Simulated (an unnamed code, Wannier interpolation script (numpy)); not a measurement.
# CsAu: cost and accuracy of the Hall conductivities

Cheaper and tighter settings are run for CsAu. Which results move, and what do they cost?

Main program and level: unnamed code; PBE, plane waves, spinors with spin–orbit coupling; Wannier interpolation.

Most raw output is cut from this account.

## (1) Starting point

Symmetry: Pm-3m, No. 221, cubic system. The conventional cell has a = 4.258 Å, b = 4.258 Å, c = 4.258 Å, α = 90.00°, β = 90.00°, γ = 90.00°. Nearest to Cs lie 8 Au at 3.69 Å. Au has 8 Cs at 3.69 Å nearest. Farther neighbours are not listed.

As a file:

```cif
data_structure
_symmetry_space_group_name_H-M 'Pm-3m'
_symmetry_Int_Tables_number 221
_cell_length_a 4.2580
_cell_length_b 4.2580
_cell_length_c 4.2580
_cell_angle_alpha 90.000
_cell_angle_beta 90.000
_cell_angle_gamma 90.000
_cell_volume 77.20
loop_
_atom_site_label
_atom_site_type_symbol
_atom_site_symmetry_multiplicity
_atom_site_Wyckoff_symbol
_atom_site_fract_x
_atom_site_fract_y
_atom_site_fract_z
_atom_site_occupancy
Cs1 Cs 1 b 0.50000 0.50000 0.50000 1
Au1 Au 1 a 0.00000 0.00000 0.00000 1
```

The cell is taken from the Crystallography Open Database. 

## (2) The state with spin–orbit coupling, the unnamed code

A spin Hall current needs spin–orbit coupling here, so the states are spinors from the start. The run fixes the density and the energy scale for the windows of the Wannier step. A path through the zone is solved too, as a test for the model.

File input.yaml:

```yaml
crystal:
  lattice:
    - [4.258, 0.0, 0.0]
    - [0.0, 4.258, 0.0]
    - [0.0, 0.0, 4.258]
  atoms:
    - { symbol: Cs, position: [0.5, 0.5, 0.5] }
    - { symbol: Au, position: [0.0, 0.0, 0.0] }
kpoints:
  mp_grid: { grid: [4, 4, 4] }
  band_path:
    path:
      - [0.0, 0.0, 0.0]
      - [0.0, 0.5, 0.0]
      - [0.5, 0.5, 0.0]
      - [0.0, 0.0, 0.0]
      - [0.5, 0.5, 0.5]
      - [0.0, 0.5, 0.0]
    npoints: 15
scf:
  occupations: { method: fermi_dirac, width: 0.05 }
  n_extra_bands: 16
  max_iter: 120
hamiltonian:
  xc: pbe
magnetization:
  noncollinear: true
  spin_orbit: true
output:
  write_bands: true
  eigenvalues: true
checkpoint:
  write: ck
```

Run with:

```console
dft run input.yaml --threads 4 --pin off --max-ram 9216MiB --backend cpu --events-out ev --progress --plain --runs-dir out
```

The job ended after 5.5 s (4 threads of AMD EPYC 9R14 (Zen 4), shared host; peak memory 0.67 GiB; 20 s of CPU time).

Numbers from this step:

| Item | Value |
| --- | --- |
| Fermi energy | 7.564 eV |
| gap, the smaller of mesh and path | 0.935 eV |

The run, held to time reversal, converged; its Fermi energy lies at 7.56 eV on this program's zero.

## (3) The Wannier set

The dense sums are done on a tight-binding model made from this coarse mesh. The frozen window covers the Fermi energy, where the model has to be best; the outer window reaches high to give the trial orbitals states to project on.

Trial orbitals: Cs 6s, Cs 6p, Au 6s, Au 6p and Au 5d (26 spinor functions). The windows are counted from 7.59 eV, midway between the highest filled and the lowest empty state of the run before: outer to 23.0 eV above it, frozen to 2.5 eV.

input.yaml, the sections that differ from step 2:

```yaml
kpoints:
  mp_grid: { grid: [4, 4, 4] }
checkpoint:
  read: ck
output:
  wannier:
    kmesh: [3, 3, 3]
    projections:
      - { species: Cs, l: s, shell: 6 }
      - { species: Cs, l: p, shell: 6 }
      - { species: Au, l: s, shell: 6 }
      - { species: Au, l: p, shell: 6 }
      - { species: Au, l: d, shell: 5 }
    seedname: w
    disentanglement: { window: [3.74, 30.59], frozen_window: [3.74, 10.06] }
# crystal, scf, hamiltonian, magnetization: as in step 2
```

Wall time 6.3 s (4 threads); peak memory 0.75 GiB; 21 s of CPU time.

The run warns that some states missed the solver's threshold; the test on the path below shows whether that reached the model.

The run wrote the overlaps, projections and energies for the next step.

## (4) Berry-phase sums

The spin Berry curvature peaks sharply where spin–orbit coupling splits states near the Fermi energy, so the sum is repeated on finer meshes, and a temperature smooths the occupation step.

A script picks the subspace from the projections, lowers the spread by a short descent, and takes spin and orbital operators from the orthonormalised projections. Pairs of states closer than 0.02 eV are damped in the spin and orbital sums (the key broadening serves the optics alone). Meshes are rounded to multiples of the Wannier mesh, and the results are averaged over the point group, which imposes its zeros and equalities. The tops of the windows are set anew from the energies on the Wannier mesh. 

File berry.in:

```
seed = w
model = projections
fermi_energy = 7.59173
temperature = 300
threads = 4
meshes = 24 24 24  48 48 48  75 75 75
reduce_mesh = true
outer_window = 3.74 29.52
frozen_window = 3.74 10.06
subspace_iterations = 15
spread_steps = 150
start = atomic
broadening = 0.1
bands_file = bands.tsv
path = 0 0 0  0 0.5 0  0.5 0.5 0  0 0 0  0.5 0.5 0.5  0 0.5 0
check_window = 1.97
```

Run with:

```console
python berry.py berry.in
```

Run time: 11 s. Hardware: 4 threads; peak memory 0.16 GiB.

The model misses the run's bands near the Fermi energy by more than 50 meV r.m.s. or 400 meV, so its sums are not taken as properties.

Read from the output:

| Quantity | Value |
| --- | --- |
| least singular value of the projections | 1.69e-10 |
| miss along the path near the Fermi energy, r.m.s. | 0.5719 eV |
| miss along the path near the Fermi energy, largest | 2.633 eV |

## (5) Self-consistent run, the unnamed code

The chain is run anew with the self-consistent mesh and the top of the frozen window raised together, so their effects aren't told apart.

input.yaml, the sections that differ from step 3:

```yaml
kpoints:
  mp_grid: { grid: [5, 5, 5] }
  band_path:
    path:
      - [0.0, 0.0, 0.0]
      - [0.0, 0.5, 0.0]
      - [0.5, 0.5, 0.0]
      - [0.0, 0.0, 0.0]
      - [0.5, 0.5, 0.5]
      - [0.0, 0.5, 0.0]
    npoints: 15
output:
  write_bands: true
  eigenvalues: true
checkpoint:
  write: ck
# crystal, scf, hamiltonian, magnetization: as in step 3
```

Run with:

```console
dft run input.yaml --threads 4 --pin off --max-ram 9216MiB --backend cpu --events-out ev --progress --plain --runs-dir out
```

Wall time 5.4 s (4 threads); peak memory 0.67 GiB; 20 s of CPU time.

Read from the output:

```
Fermi energy                      : 7.519 eV
gap, the smaller of mesh and path : 0.941 eV
```

The run, held to time reversal, converged; its Fermi energy lies at 7.52 eV on this program's zero.

Against the run before, the free energy moves by -8.7 meV an atom.

## (6) The Wannier set

The Wannier step is made anew for this run.

Trial orbitals: Cs 6s, Cs 6p, Au 6s, Au 6p and Au 5d (26 spinor functions). The windows are counted from 7.58 eV, midway between the highest filled and the lowest empty state of the run before: outer to 23.0 eV above it, frozen to 3.5 eV.

input.yaml, the sections that differ from step 5:

```yaml
kpoints:
  mp_grid: { grid: [5, 5, 5] }
checkpoint:
  read: ck
output:
  wannier:
    kmesh: [3, 3, 3]
    projections:
      - { species: Cs, l: s, shell: 6 }
      - { species: Cs, l: p, shell: 6 }
      - { species: Au, l: s, shell: 6 }
      - { species: Au, l: p, shell: 6 }
      - { species: Au, l: d, shell: 5 }
    seedname: w
    disentanglement: { window: [3.72, 30.58], frozen_window: [3.72, 11.05] }
# crystal, scf, hamiltonian, magnetization: as in step 5
```

Elapsed: 6.2 s, on 4 threads; peak memory 0.75 GiB; 20 s of CPU time.

The run warns that some states missed the solver's threshold; the test on the path below shows whether that reached the model.

The run wrote the overlaps, projections and energies for the next step.

## (7) Berry-phase sums

The script again builds its own model from the overlaps and sums it.

File berry.in:

```
seed = w
model = projections
fermi_energy = 7.58328
temperature = 300
threads = 4
meshes = 24 24 24  48 48 48  75 75 75
reduce_mesh = true
outer_window = 3.72 29.52
frozen_window = 3.72 11.05
subspace_iterations = 15
spread_steps = 150
start = atomic
broadening = 0.05
bands_file = bands.tsv
path = 0 0 0  0 0.5 0  0.5 0.5 0  0 0 0  0.5 0.5 0.5  0 0.5 0
check_window = 1.97
```

Run with:

```console
python berry.py berry.in
```

Elapsed: 10 s, on 4 threads; peak memory 0.16 GiB; 32 s of CPU time.

The model misses the run's bands near the Fermi energy by more than 50 meV r.m.s. or 400 meV, so its sums are not taken as properties.

Numbers from this step:

- least singular value of the projections: 2.04e-10
- miss along the path near the Fermi energy, r.m.s.: 0.5092 eV
- miss along the path near the Fermi energy, largest: 1.363 eV

## (8) Self-consistent run, the unnamed code

The chain is run anew with the self-consistent mesh, the Wannier mesh and the top of the frozen window raised together, so their effects aren't told apart.

input.yaml, the sections that differ from step 6:

```yaml
kpoints:
  mp_grid: { grid: [6, 6, 6] }
  band_path:
    path:
      - [0.0, 0.0, 0.0]
      - [0.0, 0.5, 0.0]
      - [0.5, 0.5, 0.0]
      - [0.0, 0.0, 0.0]
      - [0.5, 0.5, 0.5]
      - [0.0, 0.5, 0.0]
    npoints: 15
output:
  write_bands: true
  eigenvalues: true
checkpoint:
  write: ck
# crystal, scf, hamiltonian, magnetization: as in step 6
```

Run with:

```console
dft run input.yaml --threads 4 --pin off --max-ram 9216MiB --backend cpu --events-out ev --progress --plain --runs-dir out
```

Elapsed: 6.2 s, on 4 threads; peak memory 0.65 GiB; 23 s of CPU time.

This step gave:

| Quantity | Value |
| --- | --- |
| Fermi energy | 7.559 eV |
| gap, the smaller of mesh and path | 0.939 eV |

The run, held to time reversal, converged; its Fermi energy lies at 7.56 eV on this program's zero.

Against the run before, the free energy moves by 2.4 meV an atom.

## (9) Overlaps and projections

Trial orbitals: Cs 6s, Cs 6p, Au 6s, Au 6p and Au 5d (26 spinor functions). The windows are counted from 7.59 eV, midway between the highest filled and the lowest empty state of the run before: outer to 23.0 eV above it, frozen to 4.5 eV.

input.yaml, the sections that differ from step 8:

```yaml
kpoints:
  mp_grid: { grid: [6, 6, 6] }
checkpoint:
  read: ck
output:
  wannier:
    kmesh: [4, 4, 4]
    projections:
      - { species: Cs, l: s, shell: 6 }
      - { species: Cs, l: p, shell: 6 }
      - { species: Au, l: s, shell: 6 }
      - { species: Au, l: p, shell: 6 }
      - { species: Au, l: d, shell: 5 }
    seedname: w
    disentanglement: { window: [3.72, 30.59], frozen_window: [3.72, 12.06] }
# crystal, scf, hamiltonian, magnetization: as in step 8
```

The job ended after 11 s (4 threads; peak memory 0.84 GiB).

The run warns that some states missed the solver's threshold; the test on the path below shows whether that reached the model.

The run wrote the overlaps, projections and energies for the next step.

## (10) Berry-phase sums

File berry.in:

```
seed = w
model = projections
fermi_energy = 7.58612
temperature = 300
threads = 4
meshes = 24 24 24  48 48 48  72 72 72
reduce_mesh = true
outer_window = 3.72 30.39
frozen_window = 3.72 12.06
subspace_iterations = 15
spread_steps = 150
start = atomic
broadening = 0.05
bands_file = bands.tsv
path = 0 0 0  0 0.5 0  0.5 0.5 0  0 0 0  0.5 0.5 0.5  0 0.5 0
check_window = 1.97
```

Run with:

```console
python berry.py berry.in
```

Elapsed: 13 s, on 4 threads; peak memory 0.31 GiB.

The model misses the run's bands near the Fermi energy by more than 50 meV r.m.s. or 400 meV, so its sums are not taken as properties.

Read from the output:

```yaml
least_singular_value_of_the_projections: 1.26e-13
miss_along_the_path_near_the_fermi_energy_r_m_s: 0.08225 eV
miss_along_the_path_near_the_fermi_energy_largest: 0.4406 eV
```

## (11) What came out

```json
{
  "comparison": "none obtained"
}
```

Fewer than two runs gave values that stand (420 eV, SCF 4×4×4, Wannier 3×3×3: the model missed its limits, 420 eV, SCF 5×5×5, Wannier 3×3×3: the model missed its limits and 420 eV, SCF 6×6×6, Wannier 4×4×4: the model missed its limits), so the series gives no comparison.

[Logs and program files are shortened in this print: banners, set-up blocks, solver, clock and traceback lines can be left out without a mark of their own.]

[Logs are printed without paths, hosts, clocks, repeated set-up lines and the standing remarks that a program may print on its own settings, such as how far it seeks lower states.]

[Hosts, paths, dates, database ids (printed as entryN), source tags and the programs' standing remarks are cut or masked in the printed files.]

[Where a cell is said to come from a database of computed structures, the database is the Materials Project.]

[Lattice constants of own cells that a recipe calls measured were typed without a cited source.]
